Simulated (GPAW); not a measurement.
## GaP: what the settings do to the optical spectrum

Aim: to see which settings the spectrum of GaP depends on, and what each costs.

Method: DFT, PBE, plane-wave PAW (GPAW data sets), scalar-relativistic, RPA, optical limit, in GPAW 26.7.0.

## Step 1: The starting structure

It takes space group F-43m (No. 216, cubic). Conventional cell: a = 5.451 Å, b = 5.451 Å, c = 5.451 Å, α = 90.00°, β = 90.00°, γ = 90.00°. Nearest to Ga lie 4 P at 2.36 Å. P has 4 Ga at 2.36 Å nearest. Farther neighbours are not listed.

Coordinates:

```xyz
2
Lattice="0.0000 2.7252 2.7252 2.7252 0.0000 2.7252 2.7252 2.7252 0.0000" Properties=species:S:1:pos:R:3 pbc="T T T"
Ga    0.0000    0.0000    0.0000
P     4.0879    4.0879    4.0879
```

## Step 2: Bands for the response

The response needs many more empty bands than the density does.

This step: DFT, PBE, plane-wave PAW (GPAW data sets), scalar-relativistic, bands at fixed density (GPAW 26.7.0).

The input, nscf.py:

```python
from ase.dft.bandgap import bandgap
from gpaw import GPAW, FermiDirac

calc = GPAW('gs.gpw').fixed_density(kpts={'size': (13, 13, 13), 'gamma': True}, nbands=34, convergence={'bands': 28},
                                    occupations=FermiDirac(0.001), txt='nscf.txt')
print('gap (eV)', bandgap(calc, output=None)[0])
print('direct gap (eV)', bandgap(calc, direct=True, output=None)[0])
print('top band over the Fermi level (eV)', min(calc.get_eigenvalues(kpt=k)[27] for k in range(len(calc.get_ibz_k_points()))) - calc.get_fermi_level())
calc.write('full.gpw', mode='all')
```

The run is started by

```
OMP_NUM_THREADS=1 python nscf.py
```

Numbers of over 12 decimals in the logs are rounded to 6 here.

The log of the run:

```text
Diagonalizing LCAO Hamiltonian
Converting LCAO to pw mode
convergence criteria:
- Maximum integral of absolute [eigenst]ate change: 4e-08 eV^2 / valence electron
maximum number of iterations: 150

SCF iterations
|iter     |      energy | eigst |  dens |
|iter:   1||             | +3.62 |       |
|iter:   2||             | +1.86 |       |
|iter:   3||             | -0.20 |       |
[...]
|iter:   7||             | -6.36 |       |
|iter:   8||             | -7.21 |       |
|iter:   9||             | -7.92c|       |
SCF steps: 9
  __  _  _
 | _ |_)|_||  |
 |__||  | ||/\| - 26.7.0

Versions:
  Python: 3.12.14
  ASE:    3.29.0
  Numpy:  2.5.5
  Scipy:  1.18.1
  Libxc:  7.0.0

Input parameters:
  mode=PW(ecut=550.0),
  convergence={'bands': 28},
  gpts=array([21, 21, 21]),
  kpts=MonkhorstPack(size=(13, 13, 13), gamma=True),
  maxiter=150,
  nbands=34,
  occupations=Occupations(name='fermi-dirac', width=0.001, fixmagmom=False),
  parallel={},
  xc=XC(name='PBE')

--- standard output ---
gap (eV) 1.633598
direct gap (eV) 1.894894
top band over the Fermi level (eV) 28.831290
```

It took 61 s on 1 thread of Arm Neoverse V1, shared host; peak memory 0.21 GiB.

Read-outs, printed or worked out from the files:

```
gap on the k-mesh      : 1.634 eV
direct gap on the mesh : 1.895 eV
```

## Step 3: Dielectric function, RPA

Local fields let the induced charge screen the field inside the cell, which as a rule lowers ε, most along directions where the density is uneven.

This step: DFT, PBE, plane-wave PAW (GPAW data sets), scalar-relativistic, RPA, optical limit (GPAW 26.7.0).

The input, df.py:

```python
from gpaw.response.df import DielectricFunction

df = DielectricFunction('full.gpw', frequencies={'type': 'nonlinear', 'domega0': 0.03, 'omega2': 8},
                        ecut=70,
                        eta=0.12,
                        nbands=28,
                        txt='df.txt')
for direction in ['x']:
    df.get_dielectric_function(xc='RPA', direction=direction, filename=f'df_{direction}.csv')
```

The run is started by

```
OMP_NUM_THREADS=1 python df.py
```

The log of the run:

```text
Using integrator: PointIntegrator
NonLinearFrequencyDescriptor(from 0.000 to 46.548 eV, 456 points)
Nonperiodic BCs:  [False False False]
Using integrator: PointIntegrator
NonLinearFrequencyDescriptor(from 0.000 to 46.548 eV, 456 points)
Nonperiodic BCs:  [False False False]

Calculating chi0 body with:
    Ground state adapter containing:
    Number of spins: 1
    Number of kpoints: 2197
    Number of irreducible kpoints: 84
    Number of completely occupied states: 4
    Number of partially occupied states: 4

    Linear response parametrization:
    q_c: [0.0, 0.0, 0.0]
[...]
Calculating chi0 optical extensions with:
    Ground state adapter containing:
    Number of spins: 1
    Number of kpoints: 2197
    Number of irreducible kpoints: 84
    Number of completely occupied states: 4
    Number of partially occupied states: 4

    Linear response parametrization:
    Number of frequency points: 456
    Planewave cutoff: 70.0
    Number of bands: 28
    Number of planewaves: 59
    Broadening (eta): 0.12
Integrating chi0 head and wings.

Symmetries of q_c:
    Direct symmetries (Uq -> q): 24
    Indirect symmetries (TUq -> q): 24
In total 48 allowed symmetries.

84 groups of equivalent kpoints. 96.176604% reduction.

Integral kind: spectral function wings
```

Elapsed: 7.9 s, on 1 thread; peak memory 0.27 GiB.

Read-outs, printed or worked out from the files:

- electronic dielectric constant ε∞, mean over x, y and z (by symmetry where fewer were run): 9.401
- main peak of Im epsilon, first axis: 4.462 eV

The Im ε, E ∥ x has structure finer than the step of the table below, so its rows give means over 0.5 eV, whole bins alone (the curve runs from 0 to 14.0 eV). Peaks (eV: height): 2.86: 10.1, 4.47: 21.8, 5.08: 19.6, 6.66: 8.99.

Values under the direct gap are tails of Lorentzian lines. Im ε, E ∥ x against photon energy; means over each step:

```tsv
photon energy (eV)	Im ε, E ∥ x
0.5	0.0629
1.0	0.147
1.5	0.338
2.0	0.950
2.5	3.13
3.0	8.45
3.5	9.95
4.0	13.9
4.5	18.1
5.0	17.1
5.5	9.84
6.0	7.74
6.5	7.57
7.0	4.87
7.5	3.55
8.0	2.71
8.5	2.45
9.0	2.37
9.5	1.86
10.0	1.69
10.5	1.44
11.0	1.21
11.5	0.993
12.0	0.812
12.5	0.740
13.0	0.597
13.5	0.545
```

## Step 4: Scissors of 0.25 eV

A scissors shift moves all empty bands up rigidly, as a cheap stand-in for the quasiparticle correction.

Edit df.py of step 3 so:

```diff
@@ -6,2 +6,3 @@
                         nbands=28,
+                        eshift=0.25,
                         txt='df.txt')
```

The run is started by

```
OMP_NUM_THREADS=1 python df.py
```

The log of the run:

```text
Using integrator: PointIntegrator
NonLinearFrequencyDescriptor(from 0.000 to 46.548 eV, 456 points)
Nonperiodic BCs:  [False False False]
Using integrator: PointIntegrator
NonLinearFrequencyDescriptor(from 0.000 to 46.548 eV, 456 points)
Nonperiodic BCs:  [False False False]

Calculating chi0 body with:
    Ground state adapter containing:
    Number of spins: 1
    Number of kpoints: 2197
    Number of irreducible kpoints: 84
    Number of completely occupied states: 4
    Number of partially occupied states: 4

    Linear response parametrization:
    q_c: [0.0, 0.0, 0.0]
[...]
Calculating chi0 optical extensions with:
    Ground state adapter containing:
    Number of spins: 1
    Number of kpoints: 2197
    Number of irreducible kpoints: 84
    Number of completely occupied states: 4
    Number of partially occupied states: 4

    Linear response parametrization:
    Number of frequency points: 456
    Planewave cutoff: 70.0
    Number of bands: 28
    Number of planewaves: 59
    Broadening (eta): 0.12
Integrating chi0 head and wings.

Symmetries of q_c:
    Direct symmetries (Uq -> q): 24
    Indirect symmetries (TUq -> q): 24
In total 48 allowed symmetries.

84 groups of equivalent kpoints. 96.176604% reduction.

Integral kind: spectral function wings
```

Wall time 7.8 s (1 thread); peak memory 0.27 GiB.

This step gave:

- electronic dielectric constant ε∞, mean over x, y and z (by symmetry where fewer were run): 8.964
- main peak of Im epsilon, first axis: 4.710 eV

The Im ε has structure finer than the step of the table below, so its rows give means over 0.5 eV, whole bins alone (the curve runs from 0 to 14.0 eV). Peaks (eV: height): base run 2.86: 10.1, 4.47: 21.8, 5.08: 19.6, 6.66: 8.99; scissors of 0.25 eV 3.10: 10.1, 4.70: 21.8, 5.32: 19.5, 6.87: 8.94.

The runs together. The Im ε by photon energy; means over each step:

```tsv
photon energy (eV)	base run	scissors of 0.25 eV
0.5	0.0629	0.0510
1.0	0.147	0.115
1.5	0.338	0.224
2.0	0.950	0.669
2.5	3.13	1.68
3.0	8.45	6.33
3.5	9.95	8.82
4.0	13.9	11.1
4.5	18.1	18.1
5.0	17.1	16.3
5.5	9.84	14.6
6.0	7.74	8.75
6.5	7.57	6.64
7.0	4.87	7.17
7.5	3.55	3.71
8.0	2.71	3.26
8.5	2.45	2.48
9.0	2.37	2.50
9.5	1.86	2.14
10.0	1.69	1.69
10.5	1.44	1.73
11.0	1.21	1.18
11.5	0.993	1.18
12.0	0.812	0.911
12.5	0.740	0.745
13.0	0.597	0.692
13.5	0.545	0.546
```

ε∞ goes from 9.40 to 8.96 and the main peak goes from 4.46 to 4.71 eV, at about the same cost with the bands' step included (this step alone took 7.8 s, against 7.9 s).

## Step 5: Scissors of 0.5 eV

Edit df.py of step 4 so:

```diff
@@ -6,3 +6,3 @@
                         nbands=28,
-                        eshift=0.25,
+                        eshift=0.5,
                         txt='df.txt')
```

The run is started by

```
OMP_NUM_THREADS=1 python df.py
```

The log of the run:

```text
Using integrator: PointIntegrator
NonLinearFrequencyDescriptor(from 0.000 to 46.548 eV, 456 points)
Nonperiodic BCs:  [False False False]
Using integrator: PointIntegrator
NonLinearFrequencyDescriptor(from 0.000 to 46.548 eV, 456 points)
Nonperiodic BCs:  [False False False]

Calculating chi0 body with:
    Ground state adapter containing:
    Number of spins: 1
    Number of kpoints: 2197
    Number of irreducible kpoints: 84
    Number of completely occupied states: 4
    Number of partially occupied states: 4

    Linear response parametrization:
    q_c: [0.0, 0.0, 0.0]
[...]
Calculating chi0 optical extensions with:
    Ground state adapter containing:
    Number of spins: 1
    Number of kpoints: 2197
    Number of irreducible kpoints: 84
    Number of completely occupied states: 4
    Number of partially occupied states: 4

    Linear response parametrization:
    Number of frequency points: 456
    Planewave cutoff: 70.0
    Number of bands: 28
    Number of planewaves: 59
    Broadening (eta): 0.12
Integrating chi0 head and wings.

Symmetries of q_c:
    Direct symmetries (Uq -> q): 24
    Indirect symmetries (TUq -> q): 24
In total 48 allowed symmetries.

84 groups of equivalent kpoints. 96.176604% reduction.

Integral kind: spectral function wings
```

Wall time 7.9 s (1 thread); peak memory 0.27 GiB.

Numbers from this step:

```
electronic dielectric constant ε∞, mean over x, y and z (by symmetry where fewer were run) : 8.574
main peak of Im epsilon, first axis                                                        : 4.963 eV
```

The runs together. Im ε against photon energy; read off at these points:

```tsv
photon energy (eV)	base run	scissors of 0.5 eV
0.000	0	0
0.250	0.0300	0.0204
0.500	0.0621	0.0418
0.750	0.0988	0.0652
1.000	0.144	0.0921
1.250	0.206	0.125
1.500	0.309	0.167
1.750	0.612	0.226
2.000	0.924	0.327
2.250	1.34	0.625
2.500	2.96	0.935
2.750	6.73	1.36
2.859	10.1	2.27
3.000	7.39	2.99
3.250	8.92	6.76
3.500	10.2	7.41
3.750	10.00	8.94
4.000	14.0	10.2
4.250	17.9	10.0
4.500	21.1	14.0
4.750	13.7	17.9
5.000	18.5	21.2
5.077	19.6	17.7
5.250	14.1	13.8
5.500	9.27	18.5
5.615	8.16	19.5
5.750	8.88	14.2
6.000	7.60	9.32
6.250	5.86	8.92
6.500	7.81	7.61
6.656	8.99	6.30
6.750	7.83	5.89
7.000	4.44	7.85
7.250	3.50	7.89
7.500	3.57	4.46
7.750	3.48	3.55
8.000	2.60	3.60
8.250	2.40	3.52
8.500	2.33	2.63
8.750	2.57	2.42
9.000	2.39	2.35
9.250	2.19	2.59
9.500	1.85	2.41
9.750	1.60	2.22
10.000	1.65	1.87
10.250	1.88	1.62
10.500	1.40	1.67
10.750	1.06	1.90
11.000	1.30	1.42
11.250	1.11	1.07
11.500	1.01	1.32
11.750	0.879	1.14
12.000	0.845	1.02
12.250	0.683	0.889
12.500	0.765	0.858
12.750	0.693	0.688
13.000	0.597	0.775
13.250	0.511	0.701
13.500	0.565	0.606
13.750	0.532	0.519
```

ε∞ goes from 9.40 to 8.57 and the main peak goes from 4.46 to 4.96 eV, at about the same cost with the bands' step included (this step alone took 7.9 s, against 7.9 s).

## Step 6: Scissors of 0.75 eV

The gap is opened by hand; the transitions move up and the static response falls.

Edit df.py of step 5 so:

```diff
@@ -6,3 +6,3 @@
                         nbands=28,
-                        eshift=0.5,
+                        eshift=0.75,
                         txt='df.txt')
```

The run is started by

```
OMP_NUM_THREADS=1 python df.py
```

The log of the run:

```text
Using integrator: PointIntegrator
NonLinearFrequencyDescriptor(from 0.000 to 46.548 eV, 456 points)
Nonperiodic BCs:  [False False False]
Using integrator: PointIntegrator
NonLinearFrequencyDescriptor(from 0.000 to 46.548 eV, 456 points)
Nonperiodic BCs:  [False False False]

Calculating chi0 body with:
    Ground state adapter containing:
    Number of spins: 1
    Number of kpoints: 2197
    Number of irreducible kpoints: 84
    Number of completely occupied states: 4
    Number of partially occupied states: 4

    Linear response parametrization:
    q_c: [0.0, 0.0, 0.0]
[...]
Calculating chi0 optical extensions with:
    Ground state adapter containing:
    Number of spins: 1
    Number of kpoints: 2197
    Number of irreducible kpoints: 84
    Number of completely occupied states: 4
    Number of partially occupied states: 4

    Linear response parametrization:
    Number of frequency points: 456
    Planewave cutoff: 70.0
    Number of bands: 28
    Number of planewaves: 59
    Broadening (eta): 0.12
Integrating chi0 head and wings.

Symmetries of q_c:
    Direct symmetries (Uq -> q): 24
    Indirect symmetries (TUq -> q): 24
In total 48 allowed symmetries.

84 groups of equivalent kpoints. 96.176604% reduction.

Integral kind: spectral function wings
```

Wall time 7.8 s (1 thread); peak memory 0.27 GiB.

This step gave:

| Quantity | Value |
| --- | --- |
| electronic dielectric constant ε∞, mean over x, y and z (by symmetry where fewer were run) | 8.223 |
| main peak of Im epsilon, first axis | 5.212 eV |

The Im ε has structure finer than the step of the table below, so its rows give means over 0.5 eV, whole bins alone (the curve runs from 0 to 14.0 eV). Peaks (eV: height): base run 2.86: 10.1, 4.47: 21.8, 5.08: 19.6, 6.66: 8.99; scissors of 0.75 eV 3.59: 10.1, 5.22: 21.9, 5.82: 19.5, 7.38: 9.02.

The runs together. The Im ε by photon energy; means over each step:

```tsv
photon energy (eV)	base run	scissors of 0.75 eV
0.5	0.0629	0.0353
1.0	0.147	0.0768
1.5	0.338	0.135
2.0	0.950	0.239
2.5	3.13	0.682
3.0	8.45	1.69
3.5	9.95	6.34
4.0	13.9	8.84
4.5	18.1	11.1
5.0	17.1	18.1
5.5	9.84	16.3
6.0	7.74	14.6
6.5	7.57	8.79
7.0	4.87	6.67
7.5	3.55	7.22
8.0	2.71	3.74
8.5	2.45	3.28
9.0	2.37	2.50
9.5	1.86	2.52
10.0	1.69	2.16
10.5	1.44	1.70
11.0	1.21	1.75
11.5	0.993	1.19
12.0	0.812	1.19
12.5	0.740	0.921
13.0	0.597	0.753
13.5	0.545	0.701
```

ε∞ goes from 9.40 to 8.22 and the main peak goes from 4.46 to 5.21 eV, at about the same cost with the bands' step included (this step alone took 7.8 s, against 7.9 s).

## Step 7: Scissors of 1 eV

Edit df.py of step 6 so:

```diff
@@ -6,3 +6,3 @@
                         nbands=28,
-                        eshift=0.75,
+                        eshift=1,
                         txt='df.txt')
```

The run is started by

```
OMP_NUM_THREADS=1 python df.py
```

The log of the run:

```text
Using integrator: PointIntegrator
NonLinearFrequencyDescriptor(from 0.000 to 46.548 eV, 456 points)
Nonperiodic BCs:  [False False False]
Using integrator: PointIntegrator
NonLinearFrequencyDescriptor(from 0.000 to 46.548 eV, 456 points)
Nonperiodic BCs:  [False False False]

Calculating chi0 body with:
    Ground state adapter containing:
    Number of spins: 1
    Number of kpoints: 2197
    Number of irreducible kpoints: 84
    Number of completely occupied states: 4
    Number of partially occupied states: 4

    Linear response parametrization:
    q_c: [0.0, 0.0, 0.0]
[...]
Calculating chi0 optical extensions with:
    Ground state adapter containing:
    Number of spins: 1
    Number of kpoints: 2197
    Number of irreducible kpoints: 84
    Number of completely occupied states: 4
    Number of partially occupied states: 4

    Linear response parametrization:
    Number of frequency points: 456
    Planewave cutoff: 70.0
    Number of bands: 28
    Number of planewaves: 59
    Broadening (eta): 0.12
Integrating chi0 head and wings.

Symmetries of q_c:
    Direct symmetries (Uq -> q): 24
    Indirect symmetries (TUq -> q): 24
In total 48 allowed symmetries.

84 groups of equivalent kpoints. 96.176604% reduction.

Integral kind: spectral function wings
```

Elapsed: 7.8 s, on 1 thread; peak memory 0.27 GiB.

Read-outs, printed or worked out from the files:

```
electronic dielectric constant ε∞, mean over x, y and z (by symmetry where fewer were run) : 7.907
main peak of Im epsilon, first axis                                                        : 5.461 eV
```

The Im ε has structure finer than the step of the table below, so its rows give means over 0.5 eV, whole bins alone (the curve runs from 0 to 14.0 eV). Peaks (eV: height): base run 2.86: 10.1, 4.47: 21.8, 5.08: 19.6, 6.66: 8.99; scissors of 1 eV 3.85: 10.1, 5.47: 21.9, 6.07: 19.6, 7.67: 9.03.

The runs together. The Im ε by photon energy; means over each step:

```tsv
photon energy (eV)	base run	scissors of 1 eV
0.5	0.0629	0.0300
1.0	0.147	0.0645
1.5	0.338	0.110
2.0	0.950	0.183
2.5	3.13	0.367
3.0	8.45	0.978
3.5	9.95	3.17
4.0	13.9	8.48
4.5	18.1	10.0
5.0	17.1	14.0
5.5	9.84	18.2
6.0	7.74	17.2
6.5	7.57	9.94
7.0	4.87	7.82
7.5	3.55	7.65
8.0	2.71	4.96
8.5	2.45	3.60
9.0	2.37	2.76
9.5	1.86	2.49
10.0	1.69	2.41
10.5	1.44	1.90
11.0	1.21	1.73
11.5	0.993	1.47
12.0	0.812	1.23
12.5	0.740	1.02
13.0	0.597	0.832
13.5	0.545	0.757
```

ε∞ goes from 9.40 to 7.91 and the main peak goes from 4.46 to 5.46 eV, at about the same cost with the bands' step included (this step alone took 7.8 s, against 7.9 s).

## Step 8: Scissors of 1.5 eV

Edit df.py of step 7 so:

```diff
@@ -6,3 +6,3 @@
                         nbands=28,
-                        eshift=1,
+                        eshift=1.5,
                         txt='df.txt')
```

The run is started by

```
OMP_NUM_THREADS=1 python df.py
```

The log of the run:

```text
Using integrator: PointIntegrator
NonLinearFrequencyDescriptor(from 0.000 to 46.548 eV, 456 points)
Nonperiodic BCs:  [False False False]
Using integrator: PointIntegrator
NonLinearFrequencyDescriptor(from 0.000 to 46.548 eV, 456 points)
Nonperiodic BCs:  [False False False]

Calculating chi0 body with:
    Ground state adapter containing:
    Number of spins: 1
    Number of kpoints: 2197
    Number of irreducible kpoints: 84
    Number of completely occupied states: 4
    Number of partially occupied states: 4

    Linear response parametrization:
    q_c: [0.0, 0.0, 0.0]
[...]
Calculating chi0 optical extensions with:
    Ground state adapter containing:
    Number of spins: 1
    Number of kpoints: 2197
    Number of irreducible kpoints: 84
    Number of completely occupied states: 4
    Number of partially occupied states: 4

    Linear response parametrization:
    Number of frequency points: 456
    Planewave cutoff: 70.0
    Number of bands: 28
    Number of planewaves: 59
    Broadening (eta): 0.12
Integrating chi0 head and wings.

Symmetries of q_c:
    Direct symmetries (Uq -> q): 24
    Indirect symmetries (TUq -> q): 24
In total 48 allowed symmetries.

84 groups of equivalent kpoints. 96.176604% reduction.

Integral kind: spectral function wings
```

It took 7.8 s on 1 thread; peak memory 0.27 GiB.

This step gave:

| Quantity | Value |
| --- | --- |
| electronic dielectric constant ε∞, mean over x, y and z (by symmetry where fewer were run) | 7.356 |
| main peak of Im epsilon, first axis | 5.961 eV |

The Im ε has structure finer than the step of the table below, so its rows give means over 0.5 eV, whole bins alone (the curve runs from 0 to 14.0 eV). Peaks (eV: height): base run 2.86: 10.1, 4.47: 21.8, 5.08: 19.6, 6.66: 8.99; scissors of 1.5 eV 4.38: 9.99, 5.97: 21.9, 6.60: 19.8, 8.15: 9.11.

The runs together. Im ε against photon energy; means over each step:

```tsv
photon energy (eV)	base run	scissors of 1.5 eV
0.5	0.0629	0.0223
1.0	0.147	0.0472
1.5	0.338	0.0780
2.0	0.950	0.121
2.5	3.13	0.192
3.0	8.45	0.376
3.5	9.95	0.984
4.0	13.9	3.17
4.5	18.1	8.50
5.0	17.1	10.0
5.5	9.84	14.0
6.0	7.74	18.2
6.5	7.57	17.2
7.0	4.87	9.98
7.5	3.55	7.84
8.0	2.71	7.68
8.5	2.45	4.99
9.0	2.37	3.62
9.5	1.86	2.78
10.0	1.69	2.50
10.5	1.44	2.43
11.0	1.21	1.91
11.5	0.993	1.74
12.0	0.812	1.48
12.5	0.740	1.24
13.0	0.597	1.03
13.5	0.545	0.840
```

ε∞ goes from 9.40 to 7.36 and the main peak goes from 4.46 to 5.96 eV, at about the same cost with the bands' step included (this step alone took 7.8 s, against 7.9 s).

## Step 9: The ladder

Times include the step that made the bands; memory is that of the last step alone.

Times are for 1 thread of Arm Neoverse V1, shared host. The runs compared:

```tsv
no.	run	electronic dielectric constant ε∞, mean over x, y and z (by symmetry where fewer were run)	main peak of Im epsilon, first axis (eV)	time	memory (GiB)
1	dielectric function, RPA	9.401	4.462	69 s	0.27
2	scissors of 0.25 eV	8.964	4.710	69 s	0.27
3	scissors of 0.5 eV	8.574	4.963	69 s	0.27
4	scissors of 0.75 eV	8.223	5.212	69 s	0.27
5	scissors of 1 eV	7.907	5.461	69 s	0.27
6	scissors of 1.5 eV	7.356	5.961	69 s	0.27
```

## Step 10: Summary of results

- electronic dielectric constant ε∞, mean over x, y and z (by symmetry where fewer were run) (RPA): 9.40
- main peak of Im epsilon, first axis: 4.46 eV

What this shows: ε∞ moves most in “scissors of 1.5 eV” (-22 %), “scissors of 1 eV” (-16 %) and “scissors of 0.75 eV” (-13 %). On the mesh the gap is 1.63 eV and the least direct gap 1.89 eV, so on this mesh the band edges lie at different points. Across the runs of step 9 the electronic dielectric constant ε∞, mean over x, y and z (by symmetry where fewer were run) runs from 7.36 (scissors of 1.5 eV) to 9.40 (dielectric function, RPA). Excitons and phonon-assisted transitions are missing; PBE gaps are as a rule too small, which pulls the onset down and ε∞ up. The sum runs over mesh points, so small or evenly spaced maxima can still be ripples of the mesh.

[Machine, clock and banner lines and Python warnings are left out of the logs.]

[Logs are printed without paths, hosts, clocks, repeated set-up lines and the standing remarks that a program may print on its own settings, such as how far it seeks lower states.]

[Hosts, paths, dates, database ids (printed as entryN), source tags and the programs' standing remarks are cut or masked in the printed files.]
